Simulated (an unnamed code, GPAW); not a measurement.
# MoSeS (model structure) sheet: optical absorption, part 2 of 2

A sheet has no bulk dielectric constant, so the results for MoSeS (model structure) are given per area. The structure is a model built here, which may or may not match a known phase. The cell is first relaxed with the unnamed code.

GPAW 26.7.0; DFT, PBE, plane-wave PAW (GPAW data sets), scalar-relativistic, RPA, optical limit.

So far: The structure; Relaxation.

### Step 3. Ground state

The self-consistent density comes first; it also tells whether there is a gap, which decides the occupations and the need for a Drude term.

This step: DFT, PBE, plane-wave PAW (GPAW data sets), scalar-relativistic, ground state (GPAW 26.7.0).

The cell differs from the one that the last finished run ended in (c 30.293 → 19.130 Å).

The input, gs.py:

```python
from ase import Atoms
from ase.dft.bandgap import bandgap
from gpaw import GPAW, PW, FermiDirac

atoms = Atoms(['Mo', 'Se', 'S'],
              cell=[[3.251232339306, 0.000000002864, 0.000000000000],
                    [-1.625616172134, 2.815649798012, 0.000000000000],
                    [0.000000000000, 0.000000000000, 19.130296000000]],
              scaled_positions=[[0.000000000000, 0.000000000000, 0.495402978200],
                                [0.666666666667, 0.333333333333, 0.584474244100],
                                [0.666666666667, 0.333333333333, 0.415525755900]],
              pbc=[True, True, False])
atoms.calc = GPAW(mode=PW(450), xc='PBE', kpts={'size': (8, 8, 1), 'gamma': True},
                  occupations=FermiDirac(0.05), maxiter=150, txt='gs.txt')
print('energy (eV)', atoms.get_potential_energy())
print('Fermi level (eV)', atoms.calc.get_fermi_level())
print('valence electrons', atoms.calc.get_number_of_electrons())
print('gap (eV)', bandgap(atoms.calc, output=None)[0])
print('direct gap (eV)', bandgap(atoms.calc, direct=True, output=None)[0])
atoms.calc.write('gs.gpw')
```

On the command line:

```
> OMP_NUM_THREADS=1 python gs.py
```

Numbers of over 12 decimals in the logs are rounded to 6 here.

The log of the run:

```text
__  _  _
 | _ |_)|_||  |
 |__||  | ||/\| - 26.7.0

Versions:
  Python: 3.12.14
  ASE:    3.29.0
  Numpy:  2.5.5
  Scipy:  1.18.1
  Libxc:  7.0.0

Input parameters:
  mode=PW(ecut=450.000000),
  kpts=MonkhorstPack(size=(8, 8, 1), gamma=True),
  maxiter=150,
  occupations=Occupations(name='fermi-dirac', width=0.05, fixmagmom=False),
  xc=XC(name='PBE')

Diagonalizing LCAO Hamiltonian
Converting LCAO to pw mode

            Se

       Mo

            S

Atoms  # Å, Bohr magnetons
|   | symbol |        x |        y |         z |    initial magnetic moments |
| 0 |     Mo | 0.000000 | 0.000000 |  9.477206 | ( 0.0000,  0.0000,  0.0000) |
| 1 |     Se | 1.625616 | 0.938550 | 11.181165 | ( 0.0000,  0.0000,  0.0000) |
| 2 |      S | 1.625616 | 0.938550 |  7.949131 | ( 0.0000,  0.0000,  0.0000) |

Unit cell  # Å
| periodic |         x |        y |         z |   lengths |     angles |
|      yes |  3.251232 | 0.000000 |  0.000000 |  3.251232 |  90.000000 |
|      yes | -1.625616 | 2.815650 |  0.000000 |  3.251232 |  90.000000 |
|       no |  0.000000 | 0.000000 | 19.130296 | 19.130296 | 120.000000 |

Number of symmetries: 6
Symmetry operations  # r_c * U_cc + t_c -> r_c
|   | kind |            matrix            |
| 0 |  σ   |  1, 1, 0,  0,-1, 0,  0, 0, 1 |
| 1 |  E   |  1, 0, 0,  0, 1, 0,  0, 0, 1 |
| 2 |  C3  |  0, 1, 0, -1,-1, 0,  0, 0, 1 |
| 3 |  σ   |  0,-1, 0, -1, 0, 0,  0, 0, 1 |
| 4 |  σ   | -1, 0, 0,  1, 1, 0,  0, 0, 1 |
| 5 |  C3  | -1,-1, 0,  1, 0, 0,  0, 0, 1 |

BZ-sampling:
  Number of BZ points: 64
  Number of IBZ points: 10

  Monkhorst-Pack size: [8, 8, 1]
  Monkhorst-Pack shift: [0.0625, 0.0625, 0.0]

K-points  # in reciprocal-cell coordinates
|   |                                coordinates |     weight |
| 0 | (  0.00000000,   0.00000000,   0.00000000) | 0.01562500 |
| 1 | (  0.12500000,   0.00000000,   0.00000000) | 0.09375000 |
| 2 | (  0.25000000,  -0.12500000,   0.00000000) | 0.09375000 |
| 3 | (  0.25000000,   0.00000000,   0.00000000) | 0.09375000 |
| 4 | (  0.37500000,  -0.12500000,   0.00000000) | 0.18750000 |
| 5 | (  0.37500000,   0.00000000,   0.00000000) | 0.09375000 |
| 6 | (  0.37500000,   0.37500000,   0.00000000) | 0.09375000 |
| 7 | (  0.50000000,   0.25000000,   0.00000000) | 0.09375000 |
| 8 | (  0.50000000,   0.37500000,   0.00000000) | 0.18750000 |
| 9 | (  0.50000000,   0.50000000,   0.00000000) | 0.04687500 |

Plane wave coefficients: 3835
Cutoff: 450.000000 eV

Spin-components: 1 (collinear spins)
Bands:           20
Projectors:      16
Spin-degeneracy: 2
Datatype:        complex128

Parallelization:
  kpt:    1
  domain: 1
  band:   1

Density:
  Valence electrons: 26.0
  Components: 1
  Grid points: [16 16 96]
  Charge: 0.0  # |e|

Potential:
  Grid points: [16 16 96]

species:
  Mo:
    name:    Molybdenum
    id:
    Z:       42.0
    valence: 14
    core:    28
    charge:  0.0  # [|e|]
    compensation charges:
      type: gauss
      rc: 0.38  # [Å]
      lmax: 2
    cutoffs:
      filter: 2.16  # [Å]
      core: 1.42  # [Å]
    projectors
    | kind |    occ | energy [eV] | rcut [Å] |
    |   4s |  2.000 |     -64.307 |    1.238 |
    |   5s |  1.000 |      -4.084 |    1.238 |
    |   4p |  6.000 |     -38.491 |    1.296 |
    |   5p |  0.000 |      -1.044 |    1.296 |
    |   4d |  5.000 |      -3.754 |    1.296 |
    |    d |        |      23.458 |    1.296 |

    Using partial waves for Mo as LCAO basis

  Se:
    name:    Selenium
    id:
    Z:       34.0
    valence: 6
    core:    28
    charge:  0.0  # [|e|]
    compensation charges:
      type: gauss
      rc: 0.27  # [Å]
      lmax: 2
    cutoffs:
      filter: 1.77  # [Å]
      core: 2.67  # [Å]
    projectors
    | kind |    occ | energy [eV] | rcut [Å] |
    |   4s |  2.000 |     -17.277 |    0.847 |
    |   4p |  4.000 |      -6.512 |    1.005 |
    |    s |        |       9.935 |    0.847 |
    |    p |        |      20.699 |    1.005 |
    |    d |        |       0.000 |    0.847 |

    Using partial waves for Se as LCAO basis

  S:
    name:    Sulfur
    id:
    Z:       16.0
    valence: 6
    core:    10
    charge:  0.0  # [|e|]
    compensation charges:
      type: gauss
      rc: 0.24  # [Å]
      lmax: 2
    cutoffs:
      filter: 1.77  # [Å]
      core: 1.66  # [Å]
    projectors
    | kind |    occ | energy [eV] | rcut [Å] |
    |   3s |  2.000 |     -17.254 |    0.974 |
    |   3p |  4.000 |      -7.008 |    0.979 |
    |    s |        |       9.957 |    0.974 |
    |    p |        |      20.203 |    0.979 |
    |    d |        |       0.000 |    0.900 |

    Using partial waves for S as LCAO basis

Reference energy: -187095.224660  # eV

eigensolver:
  PPCG
  Converge bands: occupied
  niter=2

density mixing:
  MSR1-Mixer
  Pratt-step length: 0.05
  Maximum mixing coefficient: 0.75
  Old densities: 10
  SVD Regularization: 0.005
  Good broyden scale: 1.0
  Trust region scale: 1.0
  Backstep threshold: 4.0
  History deletion threshold: 6.0
  Fourier metric: weight=20.0, sigma=0.015

occupation numbers:
  Fermi-Dirac:
    width: 0.0500  # eV

poisson solver:
  ecut: 3600.000000  # eV

xc functional:
  name: PBE with 2 nearest neighbor stencil

convergence criteria:
- Maximum [total energy] change in last 3 cyles: 0.0005 eV / valence electron
- Maximum integral of absolute [dens]ity change: 0.0001 electrons / valence electron
- Maximum integral of absolute [eigenst]ate change: 4e-08 eV^2 / valence electron
maximum number of iterations: 150

SCF iterations
|iter     |      energy | eigst |  dens |
|iter:   1||  -22.615747 | +0.30 |       |
|iter:   2||  -22.124911 | -1.36 | -0.99 |
|iter:   3||  -21.206524 | -1.06 | -1.06 |
|iter:   4||  -21.263261 | -1.66 | -1.48 |
|iter:   5||  -21.174258 | -1.95 | -1.64 |
|iter:   6||  -21.169027 | -2.68 | -1.87 |
|iter:   7||  -21.166552c| -3.44 | -2.31 |
|iter:   8||  -21.166511c| -4.45 | -2.94 |
|iter:   9||  -21.166508c| -5.47 | -3.44 |
|iter:  10||  -21.166508c| -6.42 | -4.14c|
|iter:  11||  -21.166509c| -7.21 | -4.71c|
|iter:  12||  -21.166509c| -7.75c| -5.43c|

Converged in 12 steps
Energy contributions relative to reference atoms: (reference = -187095.224660)

Energy contributions:
  Kinetic:           0.187439
  Coulomb:          -6.230635
  Zero:             -0.271382
  External:          0.000000
  Xc:              -14.851931
  Entropy:          -0.000000
  Spinorbit:         0.000000
  ----------------------------
  Free energy:     -21.166509
  Extrapolated:    -21.166509

dipole moment: (-2.187815, -12.773035, 0.053115)  # |e|*Ang

Fermi level: -0.484
Eigenvalues  # (at kpt = [0.000, 0.000, 0.000])
| band index |      eig [eV] | occ [0-2] |
|          0 |       -62.184 |     2.000 |
|        ... |               |           |
|          5 |       -14.192 |     2.000 |
|          6 |        -6.717 |     2.000 |
|          7 |        -3.733 |     2.000 |
|          8 |        -3.733 |     2.000 |
|          9 |        -3.178 |     2.000 |
|         10 |        -2.481 |     2.000 |
|         11 |        -2.481 |     2.000 |
|         12 |        -1.302 |     2.000 |
|         13 |         1.493 |     0.000 |
|         14 |         1.493 |     0.000 |
|         15 |         1.820 |     0.000 |
|         16 |         1.820 |     0.000 |
|         17 |         3.548 |     0.000 |
|         18 |         4.184 |     0.000 |
|         19 |         4.517 |     0.000 |

Gap: 1.693 eV
Transition (v -> c):
  (s=0, k=0, n=12, [0.00, 0.00, 0.00]) -> (s=0, k=6, n=13, [0.38, 0.38, 0.00])
Direct/indirect transitions are different
Direct gap: 1.804 eV
Transition at: (s=0, k=6, n=12, [0.38, 0.38, 0.00])
vacuum-level: 4.352  # V

--- standard output ---
energy (eV) -21.166509
Fermi level (eV) -0.484225
valence electrons 26.0
gap (eV) 1.692504
direct gap (eV) 1.803851
```

Read-outs, printed or worked out from the files:

| Item | Value |
| --- | --- |
| energy | -21.17 eV |
| Fermi energy | -0.4842 eV |
| gap on the k-mesh | 1.693 eV |
| direct gap on the mesh | 1.804 eV |
| electrons | 26 |

There is a gap, 1.69 eV on this mesh (points off the mesh can give less), so no carriers' term is needed.

### Step 4. Bands for the response

The response needs many more empty bands than the density does.

This step: DFT, PBE, plane-wave PAW (GPAW data sets), scalar-relativistic, bands at fixed density (GPAW 26.7.0).

The input, nscf.py:

```python
from ase.dft.bandgap import bandgap
from gpaw import GPAW, FermiDirac

calc = GPAW('gs.gpw').fixed_density(kpts={'size': (20, 20, 1), 'gamma': True}, nbands=52, convergence={'bands': 46},
                                    occupations=FermiDirac(0.001), txt='nscf.txt')
print('gap (eV)', bandgap(calc, output=None)[0])
print('direct gap (eV)', bandgap(calc, direct=True, output=None)[0])
print('top band over the Fermi level (eV)', min(calc.get_eigenvalues(kpt=k)[45] for k in range(len(calc.get_ibz_k_points()))) - calc.get_fermi_level())
calc.write('full.gpw', mode='all')
```

On the command line:

```
> OMP_NUM_THREADS=1 python nscf.py
```

The log of the run:

```text
Diagonalizing LCAO Hamiltonian
Converting LCAO to pw mode
convergence criteria:
- Maximum integral of absolute [eigenst]ate change: 4e-08 eV^2 / valence electron
maximum number of iterations: 150

SCF iterations
|iter     |      energy | eigst |  dens |
|iter:   1||             | +3.40 |       |
|iter:   2||             | +2.06 |       |
|iter:   3||             | +1.16 |       |
|iter:   4||             | +0.16 |       |
|iter:   5||             | -0.73 |       |
|iter:   6||             | -1.63 |       |
|iter:   7||             | -2.43 |       |
|iter:   8||             | -3.24 |       |
|iter:   9||             | -3.95 |       |
|iter:  10||             | -4.66 |       |
|iter:  11||             | -5.26 |       |
|iter:  12||             | -5.84 |       |
|iter:  13||             | -6.29 |       |
|iter:  14||             | -6.73 |       |
|iter:  15||             | -7.09 |       |
|iter:  16||             | -7.48c|       |
SCF steps: 16
  __  _  _
 | _ |_)|_||  |
 |__||  | ||/\| - 26.7.0

Versions:
  Python: 3.12.14
  ASE:    3.29.0
  Numpy:  2.5.5
  Scipy:  1.18.1
  Libxc:  7.0.0

Input parameters:
  mode=PW(ecut=450.000000),
  convergence={'bands': 46},
  gpts=array([16, 16, 96]),
  kpts=MonkhorstPack(size=(20, 20, 1), gamma=True),
  maxiter=150,
  nbands=52,
  occupations=Occupations(name='fermi-dirac', width=0.001, fixmagmom=False),
  parallel={},
  xc=XC(name='PBE')

--- standard output ---
gap (eV) 1.570645
direct gap (eV) 1.600065
top band over the Fermi level (eV) 17.397729
```

Read-outs, printed or worked out from the files:

- gap on the k-mesh: 1.571 eV
- direct gap on the mesh: 1.600 eV

### Step 5. Dielectric function, RPA

Local fields let the induced charge screen the field inside the cell, which as a rule lowers ε, most along directions where the density is uneven.

This step: DFT, PBE, plane-wave PAW (GPAW data sets), scalar-relativistic, RPA, optical limit (GPAW 26.7.0).

The input, df.py:

```python
from gpaw.response.df import DielectricFunction

df = DielectricFunction('full.gpw', frequencies={'type': 'nonlinear', 'domega0': 0.03, 'omega2': 8},
                        ecut=50,
                        eta=0.05,
                        nbands=46,
                        truncation='2D',
                        txt='df.txt')
for direction in ['x', 'z']:
    df.get_polarizability(xc='RPA', direction=direction, filename=f'df_{direction}.csv')
```

On the command line:

```
> OMP_NUM_THREADS=1 python df.py
```

The log of the run:

```text
Using integrator: PointIntegrator
NonLinearFrequencyDescriptor(from 0.000 to 84.484 eV, 525 points)
Nonperiodic BCs:  [False False  True]
Using integrator: PointIntegrator
NonLinearFrequencyDescriptor(from 0.000 to 84.484 eV, 525 points)
Nonperiodic BCs:  [False False  True]

Calculating chi0 body with:
    Ground state adapter containing:
    Number of spins: 1
    Number of kpoints: 400
    Number of irreducible kpoints: 44
    Number of completely occupied states: 13
    Number of partially occupied states: 13

    Linear response parametrization:
    q_c: [0.0, 0.0, 0.0]
    Number of frequency points: 525
    Planewave cutoff: 50.0
    Number of bands: 46
    Number of planewaves: 125
    Broadening (eta): 0.05

Integrating chi0 body.

Symmetries of q_c:
    Direct symmetries (Uq -> q): 6
    Indirect symmetries (TUq -> q): 6
In total 12 allowed symmetries.

44 groups of equivalent kpoints. 89.0% reduction.

Integral kind: spectral function

Calculating chi0 optical extensions with:
    Ground state adapter containing:
    Number of spins: 1
    Number of kpoints: 400
    Number of irreducible kpoints: 44
    Number of completely occupied states: 13
    Number of partially occupied states: 13

    Linear response parametrization:
    Number of frequency points: 525
    Planewave cutoff: 50.0
    Number of bands: 46
    Number of planewaves: 125
    Broadening (eta): 0.05
Integrating chi0 head and wings.

Symmetries of q_c:
    Direct symmetries (Uq -> q): 6
    Indirect symmetries (TUq -> q): 6
In total 12 allowed symmetries.

44 groups of equivalent kpoints. 89.0% reduction.

Integral kind: spectral function wings
```

Read-outs, printed or worked out from the files:

* static polarisability along x: 6.758 Å

The absorbance of the free sheet, E ∥ x has structure finer than the step of the table below, so its rows give means over 0.5 eV, whole bins alone (the curve runs from 0 to 17.4 eV). Peaks (eV: height): 2.94: 23.7, 3.55: 19.8, 3.89: 17.5, 4.75: 14.9, 6.07: 14.8, 8.96: 9.04, 10.24: 14.2.

Sum at mesh points, not converged in k; values under the direct gap are tails of Lorentzian lines. Absorbance of the free sheet, E ∥ x against photon energy; means over each step:

```csv
photon energy (eV),"absorbance of the free sheet, E ∥ x (%)"
0.5,0.0141
1.0,0.0782
1.5,1.24
2.0,4.10
2.5,12.7
3.0,18.4
3.5,15.7
4.0,15.9
4.5,12.7
5.0,12.1
5.5,11.7
6.0,13.4
6.5,9.49
7.0,7.11
7.5,6.20
8.0,4.67
8.5,7.18
9.0,7.70
9.5,8.54
10.0,11.7
10.5,12.0
11.0,11.2
11.5,10.6
12.0,8.33
12.5,8.43
13.0,8.48
13.5,6.63
14.0,6.94
14.5,6.33
15.0,6.13
15.5,5.35
16.0,4.62
16.5,3.70
17.0,4.79
```

The Im polarisability per area has structure finer than the step of the table below, so its rows give means over 0.5 eV, whole bins alone (the curve runs from 0 to 17.4 eV). Peaks (eV: height): E ∥ x 1.84: 4.32, 2.94: 17.0, 3.55: 11.1, 3.85: 8.63; E ∥ z 8.52: 0.124, 15.15: 0.220, 16.23: 0.257, 16.96: 0.252.

Sum at mesh points, not converged in k; values under the direct gap are tails of Lorentzian lines. Im polarisability per area against photon energy; means over each step:

| photon energy (eV) | E ∥ x (Å) | E ∥ z (Å) |
| --- | --- | --- |
| 0.5 | 0.0402 | 8.4e-5 |
| 1.0 | 0.118 | 1.8e-4 |
| 1.5 | 1.24 | 3.0e-4 |
| 2.0 | 3.37 | 5.6e-4 |
| 2.5 | 9.25 | 0.00299 |
| 3.0 | 12.2 | 0.00893 |
| 3.5 | 8.48 | 0.0104 |
| 4.0 | 7.49 | 0.0151 |
| 4.5 | 5.12 | 0.0207 |
| 5.0 | 4.40 | 0.0158 |
| 5.5 | 3.81 | 0.0241 |
| 6.0 | 4.10 | 0.0360 |
| 6.5 | 2.56 | 0.0479 |
| 7.0 | 1.72 | 0.0523 |
| 7.5 | 1.40 | 0.0599 |
| 8.0 | 0.961 | 0.0691 |
| 8.5 | 1.43 | 0.108 |
| 9.0 | 1.46 | 0.0893 |
| 9.5 | 1.55 | 0.0800 |
| 10.0 | 2.09 | 0.0932 |
| 10.5 | 2.05 | 0.0918 |
| 11.0 | 1.81 | 0.106 |
| 11.5 | 1.63 | 0.117 |
| 12.0 | 1.20 | 0.112 |
| 12.5 | 1.16 | 0.127 |
| 13.0 | 1.12 | 0.137 |
| 13.5 | 0.830 | 0.145 |
| 14.0 | 0.839 | 0.157 |
| 14.5 | 0.735 | 0.163 |
| 15.0 | 0.686 | 0.204 |
| 15.5 | 0.575 | 0.184 |
| 16.0 | 0.477 | 0.220 |
| 16.5 | 0.366 | 0.222 |
| 17.0 | 0.466 | 0.232 |

### Step 6. Outcome

```
static polarisability along x : 6.76 Å
```

In words: At this level (PBE, RPA) the MoSeS sheet has a static in-plane polarisability of 6.76 Å and absorbs 5.9 % of green light at normal incidence. On the mesh the gap is 1.57 eV and the least direct gap 1.60 eV. Excitons and phonon-assisted transitions are missing; PBE gaps are as a rule too small, which pulls the onset down and the polarisability up. The curves end at 17 eV, about where the summed bands run out. GPAW gives the polarisability directly, with the Coulomb interaction cut off across the sheet. The mesh misses the corner K of the hexagonal zone, so gaps read from it can be too wide where band edges lie there. In this version of GPAW the matrix elements of the optical limit are incomplete, which can lower ε − 1 by up to a tenth where first-row anions or d states rule, and shift it by more in d metals. The sum runs over mesh points 0.11 Å⁻¹ apart with no interpolation, so peaks are partly noise of the mesh and static values carry its error.

[Machine, clock and banner lines and Python warnings are left out of the logs.]

[Logs are printed without paths, hosts, clocks, repeated set-up lines and the standing remarks that a program may print on its own settings, such as how far it seeks lower states.]

[Hosts, paths, dates, database ids (printed as entryN), source tags and the programs' standing remarks are cut or masked in the printed files.]
